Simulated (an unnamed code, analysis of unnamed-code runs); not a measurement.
# Formation energy and levels of the antisite S_Al in Al2ZnS4 (Fd-3m)

Wanted: the transition levels of a antisite in Al2ZnS4 (Fd-3m), from a cell of 56 host atoms with 1 Al taken out and 1 S put in.

Method: place-levels on PBEsol runs: charge-transition levels and formation energies with image-charge correction and potential alignment at the atomic sites; PAW set soft_1, in the unnamed code.

In doubt: warnings of the run leave room for a lower electronic state (in some of the runs), so energies may not be the lowest and differences between runs may mislead.

### 1. The starting structure

The cell holds 56 atoms: 15 Al, 33 S and 8 Zn. Cell: a = 9.974 Å, b = 9.974 Å, c = 9.974 Å, α = 90.0°, β = 90.0°, γ = 90.0°. It derives from Al2ZnS4 (space group Fd-3m). Nearest the centre at fractional (0.625, 0.625, 0.625): S12 at 0.00 Å, S56 at 2.41 Å, S51 at 2.41 Å, S26 at 2.41 Å, S48 at 2.41 Å, S44 at 2.41 Å, S40 at 2.41 Å, Al16 at 3.53 Å.

The host's dielectric constants go in as inputs: 6.54 for the electrons alone, 11.03 with the ions, from a response run on this crystal (DFPT, PBEsol) at that run's own cell.

The cell's shortest repeat is 10.0 Å.

### 2. Charge states

A transition level is the Fermi level at which two charge states cost the same, so each charge needs its own total energy, at its own relaxed structure.

Random displacements of about 0.05 Å break the site symmetry at the start, so that the relaxation can reach a distorted minimum if there is one. Forces are taken at the zone centre alone. The cell holds 2 electrons more than the neutral one, with a uniform background that keeps it neutral on the whole. The electron count is odd, so at least one spin is unpaired; this run locks the moment at 1 μB.

The sampling was tested on the host first: at the k-points planned (1x1x1 Gamma-centred) its energy lies 0.037 eV an atom from the dense-mesh value, so the final energies take a denser sampling.

One state's input; the others differ in charge, spin, start and seed, and in occupations where the table says so.

qm2_M1.relax_smeared/input.yaml reads:

```yaml
crystal:
  lattice:
    - [9.97351626, 0.0, 0.0]
    - [0.0, 9.97351626, 0.0]
    - [0.0, 0.0, 9.97351626]
  atoms:
    - { symbol: Al, position: [0.375, 0.375, 0.625] }
    - { symbol: Al, position: [0.375, 0.875, 0.125] }
[... 1 atom line left out ...]
    - { symbol: Al, position: [0.875, 0.875, 0.625] }
[... 1 atom line left out ...]
    - { symbol: Al, position: [0.375, 0.625, 0.375] }
[... 1 atom line left out ...]
    - { symbol: Al, position: [0.875, 0.625, 0.875] }
[... 3 atom lines left out ...]
    - { symbol: S, position: [0.625, 0.625, 0.625] }
[... 2 atom lines left out ...]
    - { symbol: Al, position: [0.625, 0.375, 0.375] }
    - { symbol: Al, position: [0.625, 0.875, 0.875] }
[... 1 atom line left out ...]
    - { symbol: Zn, position: [0.25, 0.75, 0.75] }
    - { symbol: Zn, position: [0.75, 0.25, 0.75] }
    - { symbol: Zn, position: [0.75, 0.75, 0.25] }
[... 1 atom line left out ...]
    - { symbol: Zn, position: [0.0, 0.5, 0.5] }
    - { symbol: Zn, position: [0.5, 0.0, 0.5] }
    - { symbol: Zn, position: [0.5, 0.5, 0.0] }
[... 1 atom line left out ...]
    - { symbol: S, position: [0.38407402, 0.61592598, 0.61592598] }
[... 6 atom lines left out ...]
    - { symbol: S, position: [0.38407402, 0.38407402, 0.38407402] }
[... 6 atom lines left out ...]
    - { symbol: S, position: [0.86592598, 0.63407402, 0.63407402] }
[... 3 atom lines left out ...]
    - { symbol: S, position: [0.63407402, 0.86592598, 0.63407402] }
[... 3 atom lines left out ...]
    - { symbol: S, position: [0.63407402, 0.63407402, 0.86592598] }
[... 2 atom lines left out ...]
    - { symbol: S, position: [0.61592598, 0.38407402, 0.61592598] }
[... 4 atom lines left out ...]
    - { symbol: S, position: [0.61592598, 0.61592598, 0.38407402] }
  host:
    repeats: [1, 1, 1]
    atoms:
      - { symbol: Al, position: [0.375, 0.375, 0.625] }
      - { symbol: Al, position: [0.375, 0.875, 0.125] }
      # ... 54 more atoms of the perfect host
total_charge: -2
basis:
  ecutwfc: 420
  xc_grid: 2
hamiltonian:
  xc: pbesol
  pseudopotentials: { kind: paw, paw: { folder: soft_1 }, xc_functional: pbe }
kpoints:
  mp_grid: { grid: [1, 1, 1] }
magnetization:
  spin_polarized: true
  initial_magnetization: 1
  spin_locking: { lock_magnetization: hard }
scf:
  occupations: { method: fermi_dirac, width: 0.01 }
  max_iter: 100
output:
  forces: true
  charged_corrections:
    epsilon: 6.54
    static_epsilon: 11.03
    defect_position: [0.625, 0.625, 0.625]
relax:
  f_tol: 0.01
  max_steps: 80
  random_displacement: { amplitude: 0.05, seed: 1797 }
checkpoint:
  write: "../qm2_M1.relax_smeared.run"
  compress: false
  write_wavefunctions: true
  write_every: 100000
```

Run with:

```
$ dft run input.yaml --threads 4 --pin off --max-ram 7536MiB --backend cpu --events-out ev --progress --plain --runs-dir out
```

Defect states can disperse in a cell of this size, so the energy is taken again at a 2×2×2 shifted mesh, on the relaxed structure.

The run of this state that the levels use, under PBEsol:

qm2_M1.point/input.yaml reads:

```yaml
crystal:
  checkpoint: "../qm2_M1.relax_smeared.run"
  host: checkpoint
total_charge: -2
basis:
  ecutwfc: 420
  xc_grid: 2
hamiltonian:
  xc: pbesol
  pseudopotentials: { kind: paw, paw: { folder: soft_1 }, xc_functional: pbe }
kpoints:
  mp_grid: { grid: [2, 2, 2], shift: [0.5, 0.5, 0.5] }
magnetization:
  spin_polarized: true
  initial_magnetization: 1
  spin_locking: { lock_magnetization: hard }
scf:
  occupations: { method: fermi_dirac, width: 0.01 }
  max_iter: 100
output:
  forces: true
  eigenvalues: true
  charged_corrections:
    epsilon: 6.54
    static_epsilon: 11.03
    defect_position: [0.625, 0.625, 0.625]
  eigenstates: { localisation: true }
  populations: true
  efg: {}
checkpoint:
  read: "../qm2_M1.relax_smeared.run"
  write: "../qm2_M1.point.run"
  compress: false
  write_wavefunctions: false
  write_every: 100000
```

Relaxations under PBEsol at the zone centre alone; times on 4 threads of Arm Neoverse V2, shared host:

```csv
charge,moment (μB),occupations,outcome,steps,largest displacement against the far atoms (Å),time
−2,1,fermi-dirac,converged,22,1.50,3.5 min
−1,0,fermi-dirac,converged,12,0.64,53 s
−1,2,fermi-dirac,converged,12,0.52,1.8 min
```

Single points under PBEsol at a 2×2×2 shifted mesh; times on 4 threads of Arm Neoverse V2, shared host:

```csv
charge,moment (μB),occupations,outcome,time
−2,1,fermi-dirac,converged,2.3 min
−1,0,fermi-dirac,converged,69 s
−1,2,fermi-dirac,converged,2.4 min
```

Distances (Å) from S12 to the nearest atoms after relaxation with PBEsol:

| charge | moment (μB) | 1. | 2. | 3. | 4. | 5. | 6. |
| --- | --- | --- | --- | --- | --- | --- | --- |
| −2 | 1 | S 2.18 | S 2.35 | S 2.75 | Zn 2.78 | S 3.06 | Al 3.11 |
| −1 | 0 | S 2.33 | S 2.34 | S 2.36 | S 2.37 | S 3.03 | S 3.03 |
| −1 | 2 | S 2.06 | S 2.69 | S 2.69 | S 2.74 | S 2.75 | S 2.84 |

### 3. place-levels, PBEsol

A charged cell interacts with its images and the background, and its potential has another zero than the host's. place-levels removes the first by a point-charge model, screened by the static dielectric constant since the ions have relaxed around the charge, and the second by comparing potentials at atoms far from the defect.

The host is a run of the defect-free crystal in the same cutoffs, grids and k-points, so that basis and sampling errors cancel in part in the differences. Its band edges come from a run of the primitive cell that searches the zone for them. Chemical potentials are energies per atom of Al (fcc) and S (S12 rings, Pnnm, not the stable S8 form), run with the same functional and cutoff.

levels.point.yaml reads:

```yaml
host:
  run: host.point.run
  levels_from: { run: edges.point.run }
states: [qm2_M1.point.run, qm1.point.run, qm1_M2.point.run]
geometry_from:
  qm2_M1.point.run: qm2_M1.relax_smeared.run
  qm1.point.run: qm1.relax_smeared.run
  qm1_M2.point.run: qm1_M2.relax_smeared.run
  host.point.run: host.relax.run
chemical_potentials:
  Al:
    energy: -524.554572
    dataset: <sha256 of the dataset>
  S:
    energy: -884.879195
    dataset: "<sha256 of the dataset>"
epsilon: 6.54
static_epsilon: 11.03
vertical:
  - { from: qm2_M1.point.run, to: qm2_M1.point_neutral.run }
  - { from: qm1.point.run, to: qm1.point_neutral.run }
  - { from: qm1_M2.point.run, to: qm1_M2.point_neutral.run }
```

Run with:

```
$ dft place-levels levels.point.yaml -- --threads 4 --pin off --max-ram 7536MiB
```

Numbers of over 12 decimals in the logs are rounded to 6 here.

Log:

```text
[... repeated set-up lines and file paths are left out, and long positions are rounded to six places ...]
(-1/-2) 2.381 eV above the valence edge, in the conduction band
formation energy of charge -1: +6.843 eV with the Fermi level at the valence edge
formation energy of charge -2: +9.225 eV with the Fermi level at the valence edge
vertical -2 to 0: no energy, since no alignment is typed
  the change from vertical[0].from (qm2_M1.point.run) to vertical[0].to (qm2_M1.point_neutral.run): by its potential at epsilon 6.54 it stands at 0.609 0.691 0.582, with an rms radius of about 3.4 Å (2.2 1.9 1.8 Å across the planes of the cell's vectors); [...]
vertical -1 to 0: no energy, since no alignment is typed
  the change from vertical[1].from (qm1.point.run) to vertical[1].to (qm1.point_neutral.run): by its potential at epsilon 6.54 it stands at 0.624 0.624 0.629, with an rms radius of about 4.3 Å (1.0 1.0 4.1 Å across the planes of the cell's vectors); [...]
vertical -1 to 0: no energy, since no alignment is typed
  the change from vertical[2].from (qm1_M2.point.run) to vertical[2].to (qm1_M2.point_neutral.run): by its spins about the atoms it stands at 0.611 0.658 0.611, with an rms radius of about 2.6 Å (1.7 1.2 1.6 Å across the planes of the cell's vectors); [...]
  edges by pbesol of host.levels_from (edges.point.run), its mesh sampled to repeats of 35.26 Å (the valence edge +0.101 eV and the conduction edge -0.305 eV from those of the host's own run), gap 2.373 eV; the host is sampled to repeats of 28.21 Å
  the defect's cells are sampled to repeats of 28.21 Å, like sampling
  charge -1: -63363.7975 eV with its correction of +0.133 eV, at epsilon 11.03, aligned at sites: +0.0523 eV, mean over 29 atomic sites at or beyond 4.99 Å from the defect at [0.6250, 0.6250, 0.6250], with -0.000000 for the charge's moments and without [...]
  charge -2: -63355.1989 eV with its correction of +0.657 eV, at epsilon 11.03, aligned at sites: +0.0430 eV, mean over 29 atomic sites at or beyond 4.99 Å from the defect at [0.6250, 0.6250, 0.6250], with +0.000000 for the charge's moments and without [...]
  charge -1: states[2] (qm1_M2.point.run) stands 0.476 eV higher, with a moment of 2.00 μB against 0.00
  of states[1] (qm1.point.run): it parts from the run at its places by a charge that spreads by about 4.1 Å along one vector (1.7 Å or more is wide), by its potential at epsilon 6.54, taken for that of held ions (one typed too small widens it), where the cell [...]
  of states[0] (qm2_M1.point.run): it parts from the run at its places by a charge that spreads by about 2.2 Å along one vector (1.7 Å or more is wide), by its potential at epsilon 6.54, taken for that of held ions (one typed too small widens it), where the [...]
  of states[2] (qm1_M2.point.run): its displacements don't fall off away from the defect: farther atoms stand 0.02 Å off the host's places. [...]
  of vertical[0].from (qm2_M1.point.run): its displacements don't fall off away from the defect: farther atoms stand 0.041 Å off the host's places. [...]
  vertical[0].to (qm2_M1.point_neutral.run): levels filled in part (TS 0.004 eV): its energy is of no whole electron's
  of vertical[0].to (qm2_M1.point_neutral.run): its displacements don't fall off away from the defect: farther atoms stand 0.041 Å off the host's places. [...]
  of vertical[1].from (qm1.point.run): it parts from the run at its places by a charge that spreads by about 4.1 Å along one vector (1.7 Å or more is wide), by its potential at epsilon 6.54, taken for that of held ions (one typed too small widens it), where [...]
  of vertical[2].from (qm1_M2.point.run): its displacements don't fall off away from the defect: farther atoms stand 0.02 Å off the host's places. [...]
  vertical[2].to (qm1_M2.point_neutral.run): levels filled in part (TS 0.001 eV): its energy is of no whole electron's
  of vertical[2].to (qm1_M2.point_neutral.run): its displacements don't fall off away from the defect: farther atoms stand 0.02 Å off the host's places. [...]
```

Wall time 0.35 s (4 threads of Arm Neoverse V2, shared host).

Levels between the charges placed, in eV above the valence top:

```
        gap (eV)  (−1/−2)
PBEsol      2.37     2.38
```

Corrections by state:

```
charge  moment (μB)  image terms and alignment (eV)  band filling (eV)  ε used  over the lowest of its charge, as the program ranks them, band filling apart (eV)
    −1          0.0                           0.133                  -   11.03                                                                              0.000
    −2          1.0                           0.657                  -   11.03                                                                              0.000
    −1          2.0                           0.165                  -   11.03                                                                              0.476
```

The charged structures listed were also run neutral, and place-levels reads from each pair, by the potential or the spins, how wide the charge is by which they differ; that can be the carrier of either run.

```csv
charge,rms radius (Å),spread where it is widest against the cell (Å),wide from (Å),reading
−1,4.3,4.08,1.73,wide
−2,3.4,2.20,1.73,wide
```

The neutral runs of these pairs need not share the spin of the lowest neutral state, and very wide values only mean spread over the cell.

From the program's caveats on the states, each cut to its opening words:

- charge −1: it parts from the run at its places by a charge that spreads by about 4.1 Å along one vector (1.7 Å or more is wide), by its potential at epsilon 6.54, taken [...]
- charge −2 (1 μB): it parts from the run at its places by a charge that spreads by about 2.2 Å along one vector (1.7 Å or more is wide), by its potential at epsilon 6.54, taken [...]
- charge −2 (1 μB): its displacements don't fall off away from the defect: farther atoms stand 0.041 Å off the host's places
- charge −1 (2 μB): its displacements don't fall off away from the defect: farther atoms stand 0.02 Å off the host's places

Formation energies (eV), elemental references (Δμ(Al) = 0.00 eV, Δμ(S) = 0.00 eV):

```csv
charge,Fermi level at the valence top,at the conduction bottom
−1,6.84,4.47
−2,9.22,4.48
```

### 4. Effect of the sampling

The relaxations' own energies give the levels at their sampling, for comparison.

levels.relax_mesh.yaml reads:

```yaml
host:
  run: host.relax.run
  levels_from: { run: edges.relax.run }
states: [qm2_M1.relax_smeared.run, qm1.relax_smeared.run, qm1_M2.relax_smeared.run]
chemical_potentials:
  Al:
    energy: -524.554572
    dataset: <sha256 of the dataset>
  S:
    energy: -884.879195
    dataset: "<sha256 of the dataset>"
```

Run with:

```
$ dft place-levels levels.relax_mesh.yaml -- --threads 4 --pin off --max-ram 7536MiB
```

Log:

```text
(-1/-2) 2.172 eV above the valence edge, 0.201 eV under the conduction edge
formation energy of charge -1: +6.638 eV with the Fermi level at the valence edge
formation energy of charge -2: +8.810 eV with the Fermi level at the valence edge
  edges by pbesol of host.levels_from (edges.relax.run), its mesh sampled to repeats of 35.26 Å (the valence edge -0.002 eV and the conduction edge -0.007 eV from those of the host's own run), gap 2.373 eV; the host is sampled to repeats of 9.97 Å
[... the lines on each state left out ...]
```

It took 0.11 s on 4 threads.

Levels between neighbouring charges, in eV above the valence top:

```
                       gap (eV)  (−1/−2)
the zone centre alone      2.37     2.17
 a 2×2×2 shifted mesh      2.37     2.38
```

Going from the zone centre alone to a 2×2×2 shifted mesh moves the levels that carry no band-filling term by up to 0.21 eV and formation energies against the elements by up to 0.41 eV.

### 5. What a wrong or other choice does

In this try the input is made faulty on purpose, to show what that does.

Another version of the file is tried.

levels.try0.yaml is levels.point.yaml with these lines changed:

```diff
+defect_position:
+  qm2_M1.point.run: [0.875, 0.875, 0.875]
+  qm1.point.run: [0.125, 0.125, 0.125]
+  qm1_M2.point.run: [0.745, 0.745, 0.745]
```

Run with:

```
$ dft place-levels levels.try0.yaml -- --threads 4 --pin off --max-ram 7536MiB
```

Log:

```text
Error: states: the alignment at the far atoms does not stand for every charged run (states[0] (qm2_M1.point.run): no potential alignment: what the cell's atoms and the host's sites leave over but for strayed atoms and the sites that these left (strays [...]
```

It took 0.35 s on 4 threads of Arm Neoverse V2, shared host.

The change: the charge placed away from the defect.

No levels were formed: the file was rejected.

### 6. Results

```json
{
 "gap of the host": "2.37 eV (PBEsol)",
 "level (minus 1/minus 2)": "2.38 eV above the valence top, past the conduction bottom",
 "lowest of the charges placed, just above the valence top (0.02 eV)": "−1",
 "lowest of the charges placed, just below the conduction bottom (0.02 eV)": "−1",
 "lowest formation energy at mid-gap of the charges run, elemental references": "5.66 eV"
}
```

**Reading.** Of the charges placed (−2 and −1), −1 is the lowest from 0.02 eV above the valence top to 0.02 eV below the conduction bottom, a gap of 2.37 eV. (−1/−2) lies 0.01 eV from a band edge, less than the doubt on such levels. Charges above −1 were not placed, so these runs say nothing of levels that involve them. States placed: −1 at 0 μB and 2 μB; −2 at 1 μB. Other spin states or structures, where not listed, weren't placed. At charge −2 the atom put in ends up to 1.5 Å from its starting place, so the name tells the start alone and the levels can join different sites. Going from the zone centre alone to a 2×2×2 shifted mesh moves the levels that carry no band-filling term by up to 0.21 eV and formation energies against the elements by up to 0.41 eV. Limits: PBEsol makes the gap too small and tends to spread out bound carriers; force components of up to 0.22 eV/Å remain in a run at the final settings.

[Logs are printed without paths, hosts, clocks, repeated set-up lines and the standing remarks that a program may print on its own settings, such as how far it seeks lower states.]

[Hosts, paths, dates, database ids (printed as entryN), source tags and the programs' standing remarks are cut or masked in the printed files.]

[Where a table of states has a column of steps, it counts the stored structures, which are thinned; the runs took as many ionic steps or more.]

[A defect's name tells the site on which it was built; relaxed atoms can leave that site.]

[For some hosts the program warned that the k-mesh of the response run may be too coarse for force constants and the static dielectric constant; such warnings are not shown here.]
